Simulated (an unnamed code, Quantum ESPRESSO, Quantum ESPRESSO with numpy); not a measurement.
## BaO2: band edges in two programs

Aim: do two plane-wave programs agree on the gap, masses and deformation potentials of BaO2?

Program: Quantum ESPRESSO 7.5 and the unnamed code. Level of theory: DFT LDA, scalar-relativistic, plane waves, GBRV ultrasoft pseudopotentials, in the first sound run; inputs show where later runs differ. Results are calculated unless marked as measured.

This is a report of a sequence of runs, with most program output left out.

## Step 1: The structure

The structure is orthorhombic, space group Cmmm (No. 65). Conventional cell: a = 3.909 Å, b = 6.816 Å, c = 3.460 Å, α = 90.00°, β = 90.00°, γ = 90.00°. Nearest to Ba lie 12 O at 2.71 to 3.18 Å. Nearest to O lie 1 O at 1.48 Å and 6 Ba at 2.71 to 3.18 Å. Farther neighbours and most contacts between anions are not listed.

As a file:

```cif
data_structure
_symmetry_space_group_name_H-M 'Cmmm'
_symmetry_Int_Tables_number 65
_cell_length_a 3.9085
_cell_length_b 6.8165
_cell_length_c 3.4601
_cell_angle_alpha 90.000
_cell_angle_beta 90.000
_cell_angle_gamma 90.000
_cell_volume 92.19
loop_
_atom_site_label
_atom_site_type_symbol
_atom_site_symmetry_multiplicity
_atom_site_Wyckoff_symbol
_atom_site_fract_x
_atom_site_fract_y
_atom_site_fract_z
_atom_site_occupancy
Ba1 Ba 2 a 0.00000 0.00000 0.00000 1
O1 O 4 j 0.50000 0.10866 0.50000 1
```

## Step 2: Ground state, Quantum ESPRESSO

The self-consistent density of the unstrained cell, on which its band runs build.

scf.in reads:

```
 &control
    calculation='scf',
    prefix='x',
    outdir='./tmp',
    pseudo_dir='./pseudo',
    tprnfor=.true.,
    tstress=.true.,
 /
 &system
    ibrav=0,
    nat=3,
    ntyp=2,
    ecutwfc=45.0,
    ecutrho=270.0,
    occupations='fixed',
    nbnd=13,
 /
 &electrons
    conv_thr=1.0d-12,
    mixing_beta=0.7,
    electron_maxstep=100,
 /
ATOMIC_SPECIES
 Ba    137.3270  Ba.upf
 O      15.9990  O.upf
CELL_PARAMETERS angstrom
     1.954274262   -3.408227219    0.000000000
     1.954274262    3.408227219    0.000000000
     0.000000000    0.000000000    3.460118279
ATOMIC_POSITIONS crystal
 Ba     0.000000000   0.000000000   0.000000000
 O      0.391342786   0.608657214   0.500000000
 O      0.608657214   0.391342786   0.500000000
K_POINTS automatic
 8 8 6 0 0 0
```

The run is started by

```console
OMP_NUM_THREADS=1 mpirun -n 4 pw.x -nk 4 -in scf.in > scf.out
```

A gap read on the k-mesh alone can miss the band edges.

This step gave:

* free energy: -1837.1954 eV
* energy per atom: -612.3985 eV
* volume per atom: 15.36 Å³
* pressure: 0.05833 GPa
* gap on the ground-state mesh: 1.655 eV

At this level the gap is 1.66 eV on the k-mesh of the self-consistent run, which can miss the band edges.

## Step 3: Bands over the whole zone, Quantum ESPRESSO

A mesh of 12×12×12 points at fixed density shows where the extrema lie and feeds the interpolation.

nscf.in, as its differences from scf.in of step 2:

```diff
@@ -1,3 +1,4 @@
  &control
-    calculation='scf',
+  verbosity = 'high'
+    calculation='nscf',
     prefix='x',
@@ -5,6 +6,5 @@
     pseudo_dir='./pseudo',
-    tprnfor=.true.,
-    tstress=.true.,
  /
  &system
+  nbnd = 20
     ibrav=0,
@@ -15,5 +15,6 @@
     occupations='fixed',
-    nbnd=13,
  /
  &electrons
+  diago_full_acc = .true.
+  diago_thr_init = 1.0d-9
     conv_thr=1.0d-12,
@@ -34,2 +35,2 @@
 K_POINTS automatic
- 8 8 6 0 0 0
+ 12 12 12 0 0 0
```

The run is started by

```console
OMP_NUM_THREADS=1 mpirun -n 4 pw.x -nk 4 -in nscf.in > nscf.out
```

This step gave:

```yaml
gap_on_the_band_mesh: 1.656 eV
```

## Step 4: Effective masses, Quantum ESPRESSO

Central differences along 13 directions give the curvature at each extremum. Two step lengths are used, which the caption names.

bands.in, as its differences from nscf.in of step 3:

```diff
@@ -2,3 +2,3 @@
   verbosity = 'high'
-    calculation='nscf',
+    calculation='bands',
     prefix='x',
@@ -34,3 +34,12 @@
  O      0.608657214   0.391342786   0.500000000
-K_POINTS automatic
- 12 12 12 0 0 0
+K_POINTS crystal
+ 265
+   0.000000000  0.000000000  0.000000000 1
+   0.002488259  0.002488259  0.000000000 1
+  -0.004339490  0.004339490  0.000000000 1
+   0.000000000  0.000000000  0.004405559 1
+  -0.001309018  0.004827948  0.000000000 1
+   0.004827948 -0.001309018  0.000000000 1
+   0.001759465  0.001759465  0.003115201 1
+   0.001759465  0.001759465 -0.003115201 1
+      [... 257 more points cut here ...]
```

The run is started by

```console
OMP_NUM_THREADS=1 mpirun -n 4 pw.x -nk 4 -in bands.in > bands.out
```

This step gave:

| Property | Result |
| --- | --- |
| gap | 1.656 eV |
| least direct gap at the extrema | 1.83 eV |

Principal masses from central differences at 0.008 and 0.03 1/Å; none where several bands meet, where no mass tensor could be fitted or where the gap at the point is too small for a parabola; 0.04 and 0.08 1/Å away from Γ, extrapolated to zero step, since the plane-wave count jumps with k. Band extrema:

```
      band  point    k1    k2    k3  valleys in the zone  degeneracy  E - E_VBM (eV)  direct gap there (eV)  m1 (m_e)  m2 (m_e)  m3 (m_e)  DOS mass of one valley (m_e)  conductivity mass (m_e)  non-parabolicity (1/eV)
conduction      Γ     0     0     0                    1           1           1.656                   1.83     0.357     0.583      1.02                         0.596                    0.545                        -
conduction      T  -0.5   0.5  -0.5                    1           1           2.468                  2.468     0.325      0.46     0.828                         0.498                    0.464                        -
conduction      S     0  -0.5     0                    2           1           2.632                  3.026      0.32     0.542     0.829                         0.524                    0.486                        -
   valence      T  -0.5   0.5  -0.5                    1           1               0                  2.468     0.462         1      6.39                          1.44                    0.904                        -
   valence      Γ     0     0     0                    1           1         -0.1745                   1.83       1.6      1.65      7.39                          2.69                      2.2                        -
```

Cartesian directions of the cell. Directional masses, by row:

```
      band  point  branch from the edge  offset from the edge (eV)  m along 100 (m_e)  m along 010 (m_e)  m along 001 (m_e)  m along 110 (m_e)  m along 101 (m_e)  m along 011 (m_e)  m along 111 (m_e)
conduction      Γ                     1                          0              0.583               1.02              0.357              0.744              0.443              0.527              0.545
conduction      T                     1                          0               0.46              0.325              0.828              0.381              0.591              0.467              0.465
conduction      S                     1                          0              0.825              0.321              0.542               0.44              0.654              0.403              0.469
   valence      T                     1                          0              0.462                  1               6.36              0.633              0.862               1.74              0.904
   valence      Γ                     1                          0               7.41                1.6               1.66               2.63                2.7               1.63                2.2
```

The refined gap is 1.656 eV, within a few meV of the value on the ground-state mesh. Spin–orbit coupling is left out, and with these heavy atoms it can move the edges and change the masses.

## Step 5: Transport from the interpolated bands, Quantum ESPRESSO

The bands are interpolated by star functions and summed on a fine mesh. With rigid bands and one relaxation time τ, the Seebeck coefficient is free of τ and the conductivities scale with it.

This step: DFT LDA, scalar-relativistic, plane waves, GBRV ultrasoft pseudopotentials (Quantum ESPRESSO with numpy post-processing).

Numbers from this step:

```yaml
hole_density_of_states_mass_at_300_k: 1.68 m_e, all valleys
electron_density_of_states_mass_at_300_k: 0.607 m_e, all valleys; rough where light
gap_used: 1.656 eV
```

Mean of the diagonal. Seebeck coefficient against n-type doping:

```
n-type doping (cm^-3)  300 K (μV/K)  600 K (μV/K)  900 K (μV/K)
               1.0e17          -626          -721          -784
               1.0e18          -428          -523          -589
               3.0e18          -335          -429          -495
               1.0e19          -236          -327          -392
               3.0e19          -152          -238          -301
               1.0e20         -80.2          -152          -209
               3.0e20         -50.2         -98.8          -140
               1.0e21         -30.9         -58.3         -82.8
```

Mean of the diagonal. The Seebeck coefficient by p-type doping:

```
p-type doping (cm^-3)  300 K (μV/K)  600 K (μV/K)  900 K (μV/K)
               1.0e17           770           930           982
               1.0e18           572           732           816
               3.0e18           478           637           722
               1.0e19           376           534           619
               3.0e19           286           441           524
               1.0e20           198           343           422
               3.0e20           139           262           332
               1.0e21           104           187           241
```

Settings: bands on 12×12×12 points, 1820 star functions (5 a point), sums on 70×70×70; no shift of the gap.

## Step 6: Deformation potentials, Quantum ESPRESSO

Levels of different cells share no zero. Differences between bands need none; single edges are taken against the potential at the nuclei.

This step gave:

| Item | Value |
| --- | --- |
| modulus for uniform scaling (Voigt) | 86.8 GPa |
| conduction volume potential | 1.918 eV, from the electrostatic potential at the nuclei |
| valence volume potential | 1.694 eV, from the electrostatic potential at the nuclei |
| longitudinal constants | 207.5, 78.8, 205.4 GPa, along x, y and z of the run's Cartesian frame, ions relaxed |
| effective acoustic potentials | 2.04, 4.39 eV, electrons and holes, as the scattering model takes them: the volume part, with a shear part where a uniaxial potential or b and d were obtained; below cubic symmetry the r.m.s. over the strain directions that were run, each counted once |
| bulk modulus | 50.2 GPa |
| volume deformation potential of the gap | 0.224 eV, dE_gap/dlnV |
| pressure coefficient of the gap | -81.3 meV/GPa |

Central differences at +-0.01; hydro per unit volume strain; mean over a degenerate set; potential at the nuclei: smooth potential under a Gaussian of 0.2 Å, mean over atoms; neither reference gives absolute potentials. Deformation, by row:

```
strain        band  point  kx (Å⁻¹)  ky (Å⁻¹)  kz (Å⁻¹)  dE/d(strain), from the electrostatic potential at the nuclei (eV)  the same from the deepest semicore band (eV)  lowest branch less the mean (eV)  highest branch less the mean (eV)
 hydro  conduction      Γ         0         0         0                                                              1.918                                             -                                 -                                  -
 hydro     valence      T         0     0.922    -0.908                                                              1.694                                             -                                 -                                  -
    xx  conduction      Γ         0         0         0                                                              1.863                                             -                                 -                                  -
    xx     valence      T         0     0.922    -0.908                                                              3.757                                             -                                 -                                  -
    yy  conduction      Γ         0         0         0                                                              2.806                                             -                                 -                                  -
    yy     valence      T         0     0.922    -0.908                                                             -3.971                                             -                                 -                                  -
    zz  conduction      Γ         0         0         0                                                              1.065                                             -                                 -                                  -
    zz     valence      T         0     0.922    -0.908                                                              5.296                                             -                                 -                                  -
```

One per cent more volume, by uniform scaling, moves the gap of 1.66 eV by +2 meV.

## Step 7: Zone-centre phonons and dielectric response, Quantum ESPRESSO

Polar scattering is set by the two dielectric constants and the longitudinal optical modes, which linear response at the zone centre gives.

This step: DFT LDA, scalar-relativistic, plane waves, GBRV ultrasoft pseudopotentials (Quantum ESPRESSO 7.5).

ph.in reads:

```
phonons
 &inputph
    prefix='x',
    outdir='./tmp',
    fildyn='g.dyn',
    tr2_ph=1.0d-16,
    epsil=.true.,
 /
0.000000000 0.000000000 0.000000000
```

scf.in is that of step 2.

The run is started by

```console
OMP_NUM_THREADS=1 mpirun -n 4 ph.x -nk 4 -in ph.in > ph.out
```

ε∞:

```
4.33 0.00 0.00
0.00 4.11 0.00
0.00 0.00 4.13
```

Born charge (rows field, columns displacement), before the sum rule (e), principal values of the symmetric part by kind of site:

```
atom  atoms with these values    low  middle   high   mean
 Ba1                        1   2.35    3.13   3.34   2.94
  O2                        2  -1.67   -1.57  -1.18  -1.47
```

In full for Ba1:

```
3.34 0.00 0.00
0.00 2.35 0.00
0.00 0.00 3.13
```

Normalised displacements of the dynamical-matrix file; no sum rule. The modes at Γ (shares of kinetic energy by element, %) (negative means imaginary):

```
mode  frequency (cm⁻¹)  symmetry  Ba %  O %
   1              -7.3    B_1u I    81   19
   2              -7.2    B_3u I    80   20
   3              -6.6    B_2u I    81   19
   4              60.1    B_3u I    20   80
   5             181.9    B_1u I    19   81
   6             182.8    B_1g R     0  100
   7             214.2    B_2u I    19   81
   8             265.9    B_2g R     0  100
   9             876.2     A_g R     0  100
```

Displacements in mode 4 (60.1 cm⁻¹), the largest set to 1:
```
Ba1  0.00  0.24  0.00
O2   0.00 -1.00  0.00
O3   0.00 -1.00  0.00
```

Displacements in mode 7 (214.2 cm⁻¹), the largest set to 1:
```
Ba1 -0.23  0.00  0.00
O2   1.00  0.00  0.00
O3   1.00  0.00  0.00
```

The principal values of the ε∞ are 4.11, 4.13 and 4.33. Mean Born charge (rows field, columns displacement), before the sum rule: Ba1 2.94, O2 -1.47 e.

## Step 8: Modes, infrared intensities and the static constant, Quantum ESPRESSO

The dynamical matrix is diagonalised with the sum rule, and the modes' dipoles give the ionic part of the static constant.

dynmat.in reads:

```
 &input
    fildyn='g.dyn',
    asr='simple',
    fileig='dynmat.eig',
    lperm=.true.,
 /
```

The run is started by

```console
dynmat.x -in dynmat.in > dynmat.out
```

Unit eigenvectors of the mass-weighted matrix after the sum rule; no LO-TO term. The modes at Γ (shares of kinetic energy by element, %):

```
mode  frequency (cm⁻¹)  symmetry  Ba %  O %
   1               0.0    B_1u I    81   19
   2               0.0    B_3u I    81   19
   3               0.0    B_2u I    81   19
   4              61.2    B_3u I    19   81
   5             182.3    B_1u I    19   81
   6             183.2    B_1g R     0  100
   7             214.5    B_2u I    19   81
   8             266.2    B_2g R     0  100
   9             876.3     A_g R     0  100
```

Each mode apart, no LO-TO term. Infrared lines, with heights relative to the strongest:

```
position (cm⁻¹)   label  IR intensity, relative
             61  B_3u I                      50
            182  B_1u I                      88
            183  B_1g R                     0.0
            214  B_2u I                     100
            266  B_2g R                     0.0
            876   A_g R                     0.0
```

ε₀ (ions relaxed, fixed cell):

```
14.32  0.00  0.00
 0.00 65.02  0.00
 0.00  0.00 16.26
```

The highest mode in this list at Γ, 876.3 cm⁻¹, is mostly motion of O (100 % of the kinetic energy). The infrared spectrum is led by the line at 214 cm⁻¹ (B_2u I), followed by 182 (B_1u I) and 61 (B_3u I).

## Step 9: Bands over the whole zone, the unnamed code

This step: DFT LDA, scalar-relativistic, plane waves, PAW (unnamed code).

input.yaml reads:

```yaml
crystal:
  lattice:
    - [1.954274262, -3.408227219, 0.0]
    - [1.954274262, 3.408227219, 0.0]
    - [0.0, 0.0, 3.460118279]
  atoms:
    - { symbol: Ba, position: [0.0, 0.0, 0.0] }
    - { symbol: O, position: [0.3923469068, 0.6076530932, 0.5] }
    - { symbol: O, position: [0.6076530932, 0.3923469068, 0.5] }
kpoints:
  mp_grid: { grid: [8, 8, 8] }
  band_path:
    path:
      - [[0.0, 0.0, 0.0], [-0.5, 0.5, 0.0], [-0.33219662, 0.66780338, 0.0]]
      - [[0.33219662, 0.33219662, 0.0], [0.0, 0.0, 0.0], [0.0, 0.0, 0.5], [0.33219662, 0.33219662, 0.5]]
      - [[-0.33219662, 0.66780338, 0.5], [-0.5, 0.5, 0.5], [-0.5, 0.5, 0.0]]
      - [[0.0, 0.0, 0.0], [0.0, 0.5, 0.0], [0.0, 0.5, 0.5], [0.0, 0.0, 0.5], [-0.5, 0.5, 0.5]]
    npoints: 8
hamiltonian:
  xc: lda
scf:
  occupations: { method: gaussian, width: 0.01 }
  n_extra_bands: 9
output:
  eigenvalues: true
  boltztrap: { nscf_kmesh: [12, 12, 12] }
checkpoint:
  read: start.run
  write: ck
  compress: false
  write_wavefunctions: false
  write_every: 100000
```

The run is started by

```console
dft run input.yaml --threads 4 --pin off --max-ram 9216MiB --backend cpu --events-out ev --progress --plain --runs-dir out
```

Elapsed: 4.3 s, on 4 threads; peak memory 0.38 GiB; 16 s of CPU time.

This step gave:

- free energy: -6890.6199 eV
- energy per atom: -2296.8733 eV
- gap on the ground-state mesh: 1.651 eV
- direct gap on the ground-state mesh: 1.794 eV

The electronic bands at the labelled points (eV, zero at the Fermi level of the run; v1 is the highest filled band, c1 the lowest empty one):

```
     point     v4     v3     v2     v1    c1    c2    c3    c4
         Γ  -4.60  -4.11  -2.73  -0.97  0.82  3.97  4.02  5.21
   halfway  -4.63  -4.47  -1.81  -1.42  1.10  2.71  4.42  6.13
         Y  -4.68  -4.62  -1.95  -0.99  1.42  2.88  3.99  6.70
   halfway  -4.95  -4.89  -1.87  -1.04  1.87  2.99  4.42  6.26
        C0  -5.38  -5.32  -1.65  -1.15  2.97  3.25  4.67  5.01
jump to Σ0  -5.38  -5.32  -1.65  -1.15  2.97  3.25  4.67  5.01
   halfway  -5.34  -5.11  -1.91  -1.15  2.34  3.91  4.21  4.55
         Γ  -4.60  -4.11  -2.73  -0.97  0.82  3.97  4.02  5.21
   halfway  -5.52  -4.95  -2.50  -1.34  2.40  3.33  4.16  4.84
         Z  -6.35  -5.78  -2.24  -1.66  2.58  2.79  4.08  6.12
   halfway  -4.73  -4.39  -2.58  -2.40  3.28  3.58  5.38  6.19
        A0  -4.71  -4.63  -2.23  -2.01  2.92  5.62  6.28  6.29
jump to E0  -4.71  -4.63  -2.23  -2.01  2.92  5.62  6.28  6.29
   halfway  -5.67  -5.62  -1.81  -1.28  2.19  5.82  5.85  7.14
         T  -6.19  -5.71  -1.61  -0.82  1.72  5.66  5.67  7.75
   halfway  -5.62  -5.48  -1.84  -0.91  2.40  3.40  5.92  6.03
         Y  -4.68  -4.62  -1.95  -0.99  1.42  2.88  3.99  6.70
 jump to Γ  -4.60  -4.11  -2.73  -0.97  0.82  3.97  4.02  5.21
   halfway  -5.11  -4.94  -2.01  -1.15  1.88  2.86  4.56  5.88
         S  -5.83  -5.62  -1.32  -1.21  1.83  3.11  4.91  6.63
   halfway  -4.87  -4.76  -2.22  -1.60  2.76  4.13  5.96  6.04
         R  -4.15  -4.10  -2.89  -1.97  3.48  4.63  5.58  5.87
   halfway  -5.16  -4.96  -2.34  -2.22  3.32  3.76  5.32  5.77
         Z  -6.35  -5.78  -2.24  -1.66  2.58  2.79  4.08  6.12
   halfway  -6.21  -6.14  -1.88  -1.50  3.53  4.21  4.94  5.34
         T  -6.19  -5.71  -1.61  -0.82  1.72  5.66  5.67  7.75
```

The path shows an indirect gap of 1.65 eV (valence top at T, conduction bottom at Γ). The least direct gap is 1.79 eV.

(Part 1 of 2 ends here.)

[Launcher and loader lines and one remark on files are left out of these logs.]

[Logs are printed without paths, hosts, clocks, repeated set-up lines and the standing remarks that a program may print on its own settings, such as how far it seeks lower states.]

[Hosts, paths, dates, database ids (printed as entryN), source tags and the programs' standing remarks are cut or masked in the printed files.]
